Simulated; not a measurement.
## Angle-resolved view of the (211) face of bcc W (8-atom slab)

Aim: the bands that angle-resolved photoemission would see on the (211) face of bcc W (8-atom slab), and the vacuum level.

Program: an electronic-structure code. Level of theory: DFT, r2SCAN, plane-wave PAW, default files, scalar-relativistic, in the first sound run; inputs show where later runs differ. Results are calculated unless marked as measured.

## (1) The starting structure

Symmetry: Im-3m, No. 229, cubic system. The conventional cell has a = 3.165 Å, b = 3.165 Å, c = 3.165 Å, α = 90.00°, β = 90.00°, γ = 90.00°. W has 8 W at 2.74 Å nearest.

## (2) The crystal that the slab is cut from

The crystal itself, as given and without relaxation, is the reference for what the surface changes.

Contents of input.yaml:

```yaml
crystal:
  lattice:
    - [-1.582345, 1.582345, 1.582345]
    - [1.582345, -1.582345, 1.582345]
    - [1.582345, 1.582345, -1.582345]
  atoms:
    - { symbol: W, position: [0.0, 0.0, 0.0] }
kpoints:
  mp_grid: { grid: [18, 18, 18] }
scf:
  occupations: { method: fermi_dirac, width: 0.05 }
  n_extra_bands: 12
hamiltonian:
  xc: r2scan
  pseudopotentials: { kind: paw }
output:
  forces: true
  stress: true
  efg: { contact_densities: true }
  dos:
    projected: true
    de: 0.05
    e_range: [-30, 12]
    nscf_kmesh: { grid: [24, 24, 24] }
```

On the command line:

```console
> dft run input.yaml --threads 4 --pin off --max-ram 8192MiB --backend cpu --events-out ev --progress --plain --runs-dir out
```

Numbers of over 12 decimals in the logs are rounded to 6 here.

The program printed:

```text
scf.n_extra_bands = 12 over 7 filled bands (N_el = 14.0): the run solves 19 bands
W: output.efg is read without spin–orbit coupling, which moves field gradients at and beside such atoms by some per cent and up to a factor of two; PAW files take it under magnetization.noncollinear and magnetization.spin_orbit
Engine: dft, aarch64-unknown-linux-gnu
Pseudopotentials: kind: paw
Pseudopotential: W, paw, valence charge 14, recommended cutoff 500 eV (meta_gga), W.paw
Functional definition: r2SCAN
  parameter k0 = 0.174
  parameter k1 = 0.065
  parameter a1 = 4.9479
  exchange = r2scan_x(k0 = k0, k1 = k1, a1 = a1)
  correlation = r2scan_c
Crystal: 1 atoms, lattice volume = 15.848 Å³
Basis set: ecut = 500 eV, 381 PW (Γ), exchange–correlation on 80×80×80 points (64 copies of the dense FFT grid, shifted against one another)
Bands: 19, of which v1, the nominal top of the filled ones, is band 7 counted from 1 (6 counted from 0)
Symmetry: 48 space group operations
Space group: Im-3m (ITA 229), of the structure as read, at distance tolerance 2.5e-5 Å
k-points: 195 of 5832
Non-local potential: W, projectors of the file, l = 0: 3, l = 1: 2, l = 2: 2, l = 3: 1
PAW form: soft (Blöchl's): semilocal exchange-correlation on the pseudo side does not see the compensation charge
PAW frozen core: W, regenerated for the run's functional (the file was generated under x = pbe(κ = 0.804, μ = 0.219515), c = pbe(β = 0.066725))
PAW one-centre angular grid: W, 590 points (default); XC on 160 Gauss nodes
Initial density: superposition of atomic densities (neutral atoms: chi_scale 0, normalization atom), corrected by the library's trained network
Initial wavefunctions: pseudopotential atomic-orbital guess
Functional: x = r2scan, c = r2scan; τ floored in thin density (d = 2e-4 eV/Å³)
SCF iter   1: F=—  HF=-10397.278410 eV  |F-HF|=—  |Δ(HF+E_count)|=         —  Δρ=6.51e-3  dr2=2.49e-3  dr2_τ=5.28e-2  ethr=1.77e-3  ⟨swp⟩=5.5  Hψ=18468  notcnv=0  defer=405
preconditioner: auto → none  [metal: Δε(μ)=0.023 eV  Ē_g=23.156 eV  σ=0.050 eV  W_gap=0.11  n_scr=0 (ndim 8)  ℏωp=22.8 eV  f_vac=0.000  D(μ)=0.65/eV (n_scr^D=0)]
SCF iter   2: F=—  HF=-10397.294912 eV  |F-HF|=—  |Δ(HF+E_count)|=   1.65e-2  Δρ=3.64e-3  dr2=4.64e-4  dr2_τ=1.15e-4  ethr=1.78e-5  ⟨swp⟩=2.9  Hψ=7909  notcnv=0  defer=1022
SCF iter   3: F=—  HF=-10397.295499 eV  |F-HF|=—  |Δ(HF+E_count)|=   5.87e-4  Δρ=1.22e-3  dr2=5.38e-5  dr2_τ=2.51e-5  ethr=3.31e-6  ⟨swp⟩=2.5  Hψ=3672  notcnv=0  defer=1022
SCF iter   4: F=—  HF=-10397.295554 eV  |F-HF|=—  |Δ(HF+E_count)|=   5.57e-5  Δρ=5.46e-5  dr2=1.01e-7  dr2_τ=1.40e-7  ethr=3.84e-7  ⟨swp⟩=3.0  Hψ=3974  notcnv=0  defer=1022
iter 5 did not close the SCF: its close was put off for the readings that it lacked (scf_convergence_deferred on its scf_iter line)
SCF iter   5: F=-10397.295554 eV  HF=-10397.295554 eV  |F-HF|=1.07e-8  |Δ(HF+E_count)|=   3.98e-8  Δρ=1.14e-5  dr2=5.71e-9  dr2_τ=2.66e-9  ethr=7.18e-10  ⟨swp⟩=2.3  Hψ=3816  notcnv=0  defer=1022
SCF iter   6: F=-10397.295554 eV  HF=-10397.295554 eV  |F-HF|=5.07e-10  |Δ(HF+E_count)|=   1.16e-8  Δρ=2.94e-6  dr2=4.25e-10  dr2_τ=9.20e-11  ethr=4.08e-11  ⟨swp⟩=7.2  Hψ=17437  notcnv=0
SCF 1 converged in 6 iterations: F = -10397.295554 eV  dr2 = 4.25e-10
  greatest PAW one-centre occupation: 0.999 electrons in one spin orbital (limit 2), on the W atom at site 0 (counted from 0), in its partial waves of l = 0
NSCF: frozen V_eff on 413 k-points
SCF converged after 6 iterations
Free energy (F): -10397.295554 eV
Harris-Foulkes:  -10397.295554 eV  (|F-HF|=5.07e-10)
Internal energy: -10397.290389 eV  (E = F + TS)
E sigma→0 (E₀):  -10397.292972 eV
Entropy (-TS):   -0.005165 eV (-5.165 meV/atom)
Fermi energy:    22.468970 eV
--- Per-component energies (eV) ---
  E_band       = -95.803147
  E_kinetic    = 450.973920
  E_local      = -599.207071  (includes V_loc(G=0)·N_el)
  E_nonlocal   = 1.017496
  E_hartree    = 215.644521
  E_xc         = -249.210141
  E_vxc        = -260.121060  (∫ρ·V_xc dr)
  E_paw        = -8593.152434  (= ΣΔE_a)
  E_vpaw       = -133.173117  (= ΣTr[D̂ρ^β])
  E_aug_tail   = -0.000055  (compensation charges beyond the density's cutoff)
  E_vtau       = 13.417615  (kinetic-family band-sum trace: ∫τ·v_τ [+ j·A + Jᵃ·Aᵃ] dr)
  E_ewald      = -1622.768677
  E_core_change = -0.587949  (= ΣΔE_core)
  E_smearing   = -0.005165  (= −TS)
  E_closure    = 0.000000  (closes the sum)
  Σ components = -10397.295554   (vs F -10397.295554, Δ=0.00e0)
--- Forces (eV/Å), atoms counted from 1 ---
  atom   1  W     -0.00000000    -0.00000000     0.00000000
  max |Σ_I F_I| component: 1.13e-31 eV/Å
--- Stress (GPa, compression-positive) ---
        1.152042      -0.000000      -0.000000
        0.000000       1.152042      -0.000000
       -0.000000       0.000000       1.152042
  P = ⅓ Tr σ = 1.1520 GPa (11.520 kbar)
--- PAW observables at the nuclei: V_zz in 10²¹ V/m², potentials from the cell's mean, atoms counted from 1 ---
  atom   1  W  V_zz =    +0.000000   η = 0.0000   by run symmetry: forbidden
            electrostatic potential = -14821.590424 V   contact ρ = 8818061.826262 e/Å³
--- Band table (eV; the first three rows and the last of 195) ---
  k-point 0: bands = [... 3 lower, -16.4573, 12.3572, 21.1837, 21.1837, 21.1837, 25.0246, 25.0246, 37.6331, ... 8 higher]
  k-point 1: bands = [... 3 lower, -16.4576, 12.5141, 21.0875, 21.1619, 21.3344, 24.8663, 25.0244, 37.7662, ... 8 higher]
  k-point 2: bands = [... 3 lower, -16.4582, 12.9674, 20.8217, 21.0697, 21.7813, 24.5246, 25.0318, 38.0992, ... 8 higher]
  k-point 194: bands = [... 3 lower, -17.4174, 16.4548, 16.4548, 27.8041, 27.8041, 27.8041, 31.0412, 31.0412, ... 8 higher]
```

The job ended after 8.5 s (4 threads of Arm Neoverse N1, shared host; peak memory 0.42 GiB).

In the SCF lines HF is the Harris–Foulkes energy and dr2 the Hartree energy of the density residual, in eV; the loop may stop once dr2 is under the threshold and the program's other checks hold. Hψ counts applications of the Hamiltonian.

This step gave:

| Item | Value |
| --- | --- |
| free energy | -10397.2956 eV |
| energy at zero smearing | -10397.2930 eV |
| smearing term TS | 0.005165 eV |
| Fermi energy | 22.47 eV |
| symmetry operations | 48 |
| pressure | 1.152 GPa |
| zero of energy | Fermi level |
| share of occupied states in no projected shell | 0.027 of the occupied states in the window |
| DOS at the Fermi level | 0.3574 states/eV/cell |

The spectra weight each projected shell by its atomic cross section (Dirac–Hartree–Slater) and angular factor, for unpolarised light with the analyser at 54.7° from the beam. Broadening, on top of any smearing of the DOS itself: a Gaussian of 0.3 eV and a Lorentzian of 0.05 eV plus 0 times the binding energy (full widths), Fermi edge at 300 K. Curves are cut 10 eV under the photon energy, above any shell that the free atom's threshold puts out of reach, or at the lower edge of the window: 11.2 eV at 21.2 eV, 11.7 eV at 150 eV, 11.7 eV at 1486.7 eV and 11.7 eV at 5950 eV. Dipole terms alone, which is rough above 3 keV; no background, satellites or final-state effects.

Share of each shell in the spectrum's area (%), by photon energy:

| shell | 21.2 eV | 150 eV | 1486.7 eV | 5950 eV |
| --- | --- | --- | --- | --- |
| W 6s | 0.1 | 8.2 | 2.8 | 7.2 |
| W 5d | 99.7 | 91.1 | 96.9 | 92.1 |

At the Fermi level the DOS is 0.36 states/eV a cell, and on the broadened curves W 5d holds 85 % of the total there.

## (3) Relaxation

System of this step: W. The cell holds 8 atoms: 8 W. Cell: a = 5.248 Å, b = 7.076 Å, c = 22.044 Å, α = 90.0°, β = 90.0°, γ = 160.7°. It derives from W. How the cell was made: stoichiometric; both faces alike. Regions: L1, 1 atom (1 W); L2, 1 atom (1 W); L3, 1 atom (1 W); mid, 2 atoms (2 W); rest, 3 atoms (3 W). Vacuum lies along c.

Levels and vacuum steps follow bond lengths, so the atoms are relaxed first. 2 atoms are held to stand for the bulk.

Contents of input.yaml:

```yaml
crystal:
  lattice:
    - [5.2480446539, 0.0, 0.0]
    - [-6.6793295595, 2.3372784635, 0.0]
    - [0.0, 0.0, 22.0438549764]
  atoms:
    - { symbol: W, position: [0.75, 0.75, 0.705133244] }
    - { symbol: W, position: [0.416666667, 0.916666667, 0.646523746] }
    - { symbol: W, position: [0.083333333, 0.083333333, 0.587914248] }
    - { symbol: W, position: [0.75, 0.25, 0.529304749] }
    - { symbol: W, position: [0.416666667, 0.416666667, 0.470695251] }
    - { symbol: W, position: [0.083333333, 0.583333333, 0.412085752] }
    - { symbol: W, position: [0.75, 0.75, 0.353476254] }
    - { symbol: W, position: [0.416666667, 0.916666667, 0.294866756] }
kpoints:
  mp_grid: { grid: [18, 18, 1] }
scf:
  occupations: { method: fermi_dirac, width: 0.05 }
  n_extra_bands: 8
hamiltonian:
  xc: r2scan
  pseudopotentials: { kind: paw }
output:
  forces: true
  write_potential: true
  volumetric_format: []
relax:
  f_tol: 0.03
  max_steps: 45
  constraints: [{ sites: [3, 4] }]
```

The program printed:

```text
basis.fft_grid_basis auto: the FFT boxes are laid along the combinations [[1, 1, 0], [-2, -1, 0], [0, 0, 1]] of the cell's own vectors, 2.741, 4.476 and 22.044 Å long. The dense box has 20×36×162 points. Along the cell's own vectors, as sized, it would have 40×54×162, 3.00 times as many. basis.fft_grid_basis: typed keeps the cell's own vectors: state it where this run's energies or levels are differenced outside the  [...]
[...]
Crystal: 8 atoms, lattice volume = 270.393 Å³
Basis set: ecut = 500 eV, 6773 PW (Γ), FFT grids on a1+a2, −2a1−a2, a3, exchange–correlation on 80×144×648 points (64 copies of the dense FFT grid, shifted against one another)
Bands: 64, of which v1, the nominal top of the filled ones, is band 56 counted from 1 (55 counted from 0)
Symmetry: 4 space group operations
[...]
k-points: 100 of 324
[...]
SCF iter   1: F=—  HF=-83172.130043 eV  |F-HF|=—  |Δ(HF+E_count)|=         —  Δρ=8.28e-3  dr2=1.74e0  dr2_τ=3.89e-1  ethr=1.77e-3  ⟨swp⟩=10.0  Hψ=31869  notcnv=0
[...]
SCF iter   6: F=-83172.220446 eV  HF=-83172.220445 eV  |F-HF|=1.13e-6  |Δ(HF+E_count)|=   3.07e-6  Δρ=2.68e-5  dr2=4.27e-6  dr2_τ=4.99e-7  ethr=2.01e-8  ⟨swp⟩=16.7  Hψ=73938  notcnv=0
SCF 1 converged in 6 iterations: F = -83172.220446 eV  dr2 = 4.27e-6
[...]
relax step   1: F+E_penalty+E_count = -83172.22044579 eV  Δ(F+E_penalty+E_count) = +0.000e0 eV  max|allowed force component| = 2.160e0 eV/Å  Δτ_max = 0.0000 Å  (6 SCF iters, dr2 threshold 2.25e-5 eV, accepted)
[...]
iter 1 solved again at ethr=9.91e-4 eV; its pass at ethr=3.10e-3 eV (dr2=1.11e0 eV) is discarded
[...]
SCF iter   7: F=-83172.562270 eV  HF=-83172.562294 eV  |F-HF|=2.49e-5  |Δ(HF+E_count)|=   2.42e-5  Δρ=6.28e-5  dr2=3.52e-5  dr2_τ=1.47e-6  ethr=8.93e-8  ⟨swp⟩=14.2  Hψ=69406  notcnv=0
SCF 2 converged in 7 iterations: F = -83172.562270 eV  dr2 = 3.52e-5
relax step   2: F+E_penalty+E_count = -83172.56226951 eV  Δ(F+E_penalty+E_count) = -3.418e-1 eV  max|allowed force component| = 1.171e0 eV/Å  Δτ_max = 0.1949 Å  (7 SCF iters, dr2 threshold 1.00e-4 eV, accepted)
SCF iter   1: F=—  HF=-83171.726613 eV  |F-HF|=—  |Δ(HF+E_count)|=         —  Δρ=8.54e-3  dr2=1.39e0  dr2_τ=3.93e0  ethr=3.09e-3  ⟨swp⟩=4.9  Hψ=14617  notcnv=0  defer=26
[...]
SCF iter   6: F=-83172.691736 eV  HF=-83172.691734 eV  |F-HF|=1.87e-6  |Δ(HF+E_count)|=   2.73e-5  Δρ=5.68e-5  dr2=1.29e-5  dr2_τ=9.33e-7  ethr=7.65e-8  ⟨swp⟩=13.8  Hψ=71732  notcnv=0
SCF 3 converged in 6 iterations: F = -83172.691736 eV  dr2 = 1.29e-5
relax step   3: F+E_penalty+E_count = -83172.69173609 eV  Δ(F+E_penalty+E_count) = -1.295e-1 eV  max|allowed force component| = 1.453e-1 eV/Å  Δτ_max = 0.1013 Å  (6 SCF iters, dr2 threshold 8.57e-5 eV, accepted)
[...]
relax step   4: F+E_penalty+E_count = -83172.70312120 eV  Δ(F+E_penalty+E_count) = -1.139e-2 eV  max|allowed force component| = 5.410e-2 eV/Å  Δτ_max = 0.0436 Å  (8 SCF iters, dr2 threshold 1.32e-6 eV, accepted)
SCF iter   1: F=—  HF=-83172.685715 eV  |F-HF|=—  |Δ(HF+E_count)|=         —  Δρ=8.04e-4  dr2=3.02e-3  dr2_τ=5.44e-2  ethr=9.56e-5  ⟨swp⟩=2.3  Hψ=10629  notcnv=0  defer=58
[...]
SCF iter   7: F=-83172.703868 eV  HF=-83172.703868 eV  |F-HF|=1.92e-8  |Δ(HF+E_count)|=   9.93e-8  Δρ=2.67e-6  dr2=4.93e-8  dr2_τ=4.02e-9  ethr=8.93e-11  ⟨swp⟩=13.1  Hψ=54983  notcnv=0
SCF 5 converged in 7 iterations: F = -83172.703868 eV  dr2 = 4.93e-8
relax step   5: F+E_penalty+E_count = -83172.70386756 eV  Δ(F+E_penalty+E_count) = -7.464e-4 eV  max|allowed force component| = 8.919e-3 eV/Å  Δτ_max = 0.0103 Å  (7 SCF iters, accepted)
NSCF: frozen V_eff on 100 k-points
the search or the solves at the SCF's close seem to have found levels that the self-consistency loop had missed (the run counts 1). By its estimate they hold under 1e-12 electrons; where the run keeps them, the occupations were computed again with them
[...]
SCF iter   2: F=-83172.703868 eV  HF=-83172.703868 eV  |F-HF|=5.12e-8  |Δ(HF+E_count)|=   1.46e-8  Δρ=2.60e-6  dr2=6.40e-8  dr2_τ=4.91e-9  ethr=4.39e-11  ⟨swp⟩=12.7  Hψ=51220  notcnv=0
SCF 6 converged in 2 iterations: F = -83172.703868 eV  dr2 = 6.40e-8
[...]
the band table was solved once a step of the walk had ended and its energy, with any forces and stress, was formed, with the checks that follow a solve (31544 applications of the Hamiltonian). They found nothing against the state; the energy, forces and stress were not computed again (output.eigenvalues in the input reference)
WARN: The output density's exchange-correlation potential varies sharply where the density is thin. Do not read a vacuum level from v_tot or v_xc, or from such a field of the output density. On a cell that repeats whose density bears no net charge and no dipole along the vacuum's axis use v_es (v_loc + v_h of the components); under efield.dipole_correction with no amplitude use v_es + v_field, which holds any externa [...]
SCF converged after 2 iterations
Free energy (F): -83172.703868 eV
[...]
Internal energy: -83172.667244 eV  (E = F + TS)
E sigma→0 (E₀):  -83172.685556 eV
Entropy (-TS):   -0.036624 eV (-4.578 meV/atom)
Fermi energy:    8.301643 eV
[...]
--- Forces (eV/Å), atoms counted from 1 ---
  atom   1  W     -0.00412021     0.00672827     0.00421244
  atom   2  W      0.00430248    -0.00702592    -0.00883803
  atom   3  W      0.00149972    -0.00244904     0.00403540
  atom   4  W      0.06389139    -0.10433420     0.53210222
  atom   5  W     -0.06389139     0.10433420    -0.53210222
  atom   6  W     -0.00149972     0.00244904    -0.00403540
  atom   7  W     -0.00430248     0.00702592     0.00883803
  atom   8  W      0.00412021    -0.00672827    -0.00421244
  max |Σ_I F_I| component: 1.73e-17 eV/Å
--- Band table (eV; the first three rows and the last of 100) ---
  k-point 0: bands = [... 52 lower, 6.9452, 7.1770, 7.2271, 7.6338, 7.6356, 8.5135, 9.5083, 9.6429, ... 4 higher]
  k-point 1: bands = [... 52 lower, 6.9836, 7.1441, 7.3105, 7.5294, 7.7000, 8.5156, 9.0388, 9.4904, ... 4 higher]
  k-point 2: bands = [... 52 lower, 6.9598, 7.1031, 7.3600, 7.5846, 7.8134, 8.4253, 8.6288, 8.9753, ... 4 higher]
  k-point 99: bands = [... 52 lower, 6.8521, 6.8521, 8.0954, 8.0954, 9.7448, 9.7448, 9.8886, 9.8886, ... 4 higher]
--- Relaxed structure (5 steps of the walk, 5 accepted, 0 SCFs on fresh bases) ---
  F+E_penalty+E_count = -83172.70386756 eV   max|allowed force component| = 8.919e-3 eV/Å
  atoms:
    - { symbol: W, position: [0.780666, 0.780666, 0.697265] }
    - { symbol: W, position: [0.425726, 0.925726, 0.647220] }
    - { symbol: W, position: [0.074628, 0.074628, 0.588139] }
    - { symbol: W, position: [0.750000, 0.250000, 0.529304749] }
    - { symbol: W, position: [0.416667, 0.416667, 0.470695] }
    - { symbol: W, position: [0.092039, 0.592039, 0.411861] }
    - { symbol: W, position: [0.740941, 0.740941, 0.352780] }
    - { symbol: W, position: [0.386001, 0.886001, 0.302735] }
```

Wall time 8.2 min (4 threads); peak memory 2.8 GiB.

Step by step:

| step | energy less that of the first step (eV) | largest force component (eV/Å) |
| --- | --- | --- |
| 1 | 0.0000 | 2.1597 |
| 2 | -0.3418 | 1.1712 |
| 3 | -0.4713 | 0.1453 |
| 4 | -0.4827 | 0.0541 |
| 5 | -0.4834 | 0.0089 |

The run keeps the 4 symmetry operations that it works with, so distortions that break them were not tested.

The atoms that moved most (Å):

| atom | dx | dy | dz | length |
| --- | --- | --- | --- | --- |
| W8 | 0.044 | -0.072 | 0.173 | 0.193 |
| W1 | -0.044 | 0.072 | -0.173 | 0.193 |
| W7 | 0.013 | -0.021 | -0.015 | 0.029 |
| W2 | -0.013 | 0.021 | 0.015 | 0.029 |
| W6 | -0.012 | 0.020 | -0.005 | 0.024 |
| W3 | 0.012 | -0.020 | 0.005 | 0.024 |

Numbers from this step:

- free energy: -83172.7039 eV
- energy at zero smearing: -83172.6856 eV
- smearing term TS: 0.03662 eV
- Fermi energy: 8.302 eV
- symmetry operations: 4
- work function, upper face: 4.301 eV
- work function, lower face: 4.301 eV

The relaxation ends 60 meV an atom lower, with a largest force component of 0.0089 eV/Å on the free atoms.

(Part 1 of 4 ends here.)

[Logs are printed without paths, hosts, clocks, repeated set-up lines and the standing remarks that a program may print on its own settings, such as how far it seeks lower states.]

[Hosts, paths, dates, database ids (printed as entryN), source tags and the programs' standing remarks are cut or masked in the printed files.]

[Maps of the electrostatic potential energy from the program leave out the sawtooth potential of an applied field or a dipole correction, so their vacuum need not be flat; work functions include it.]
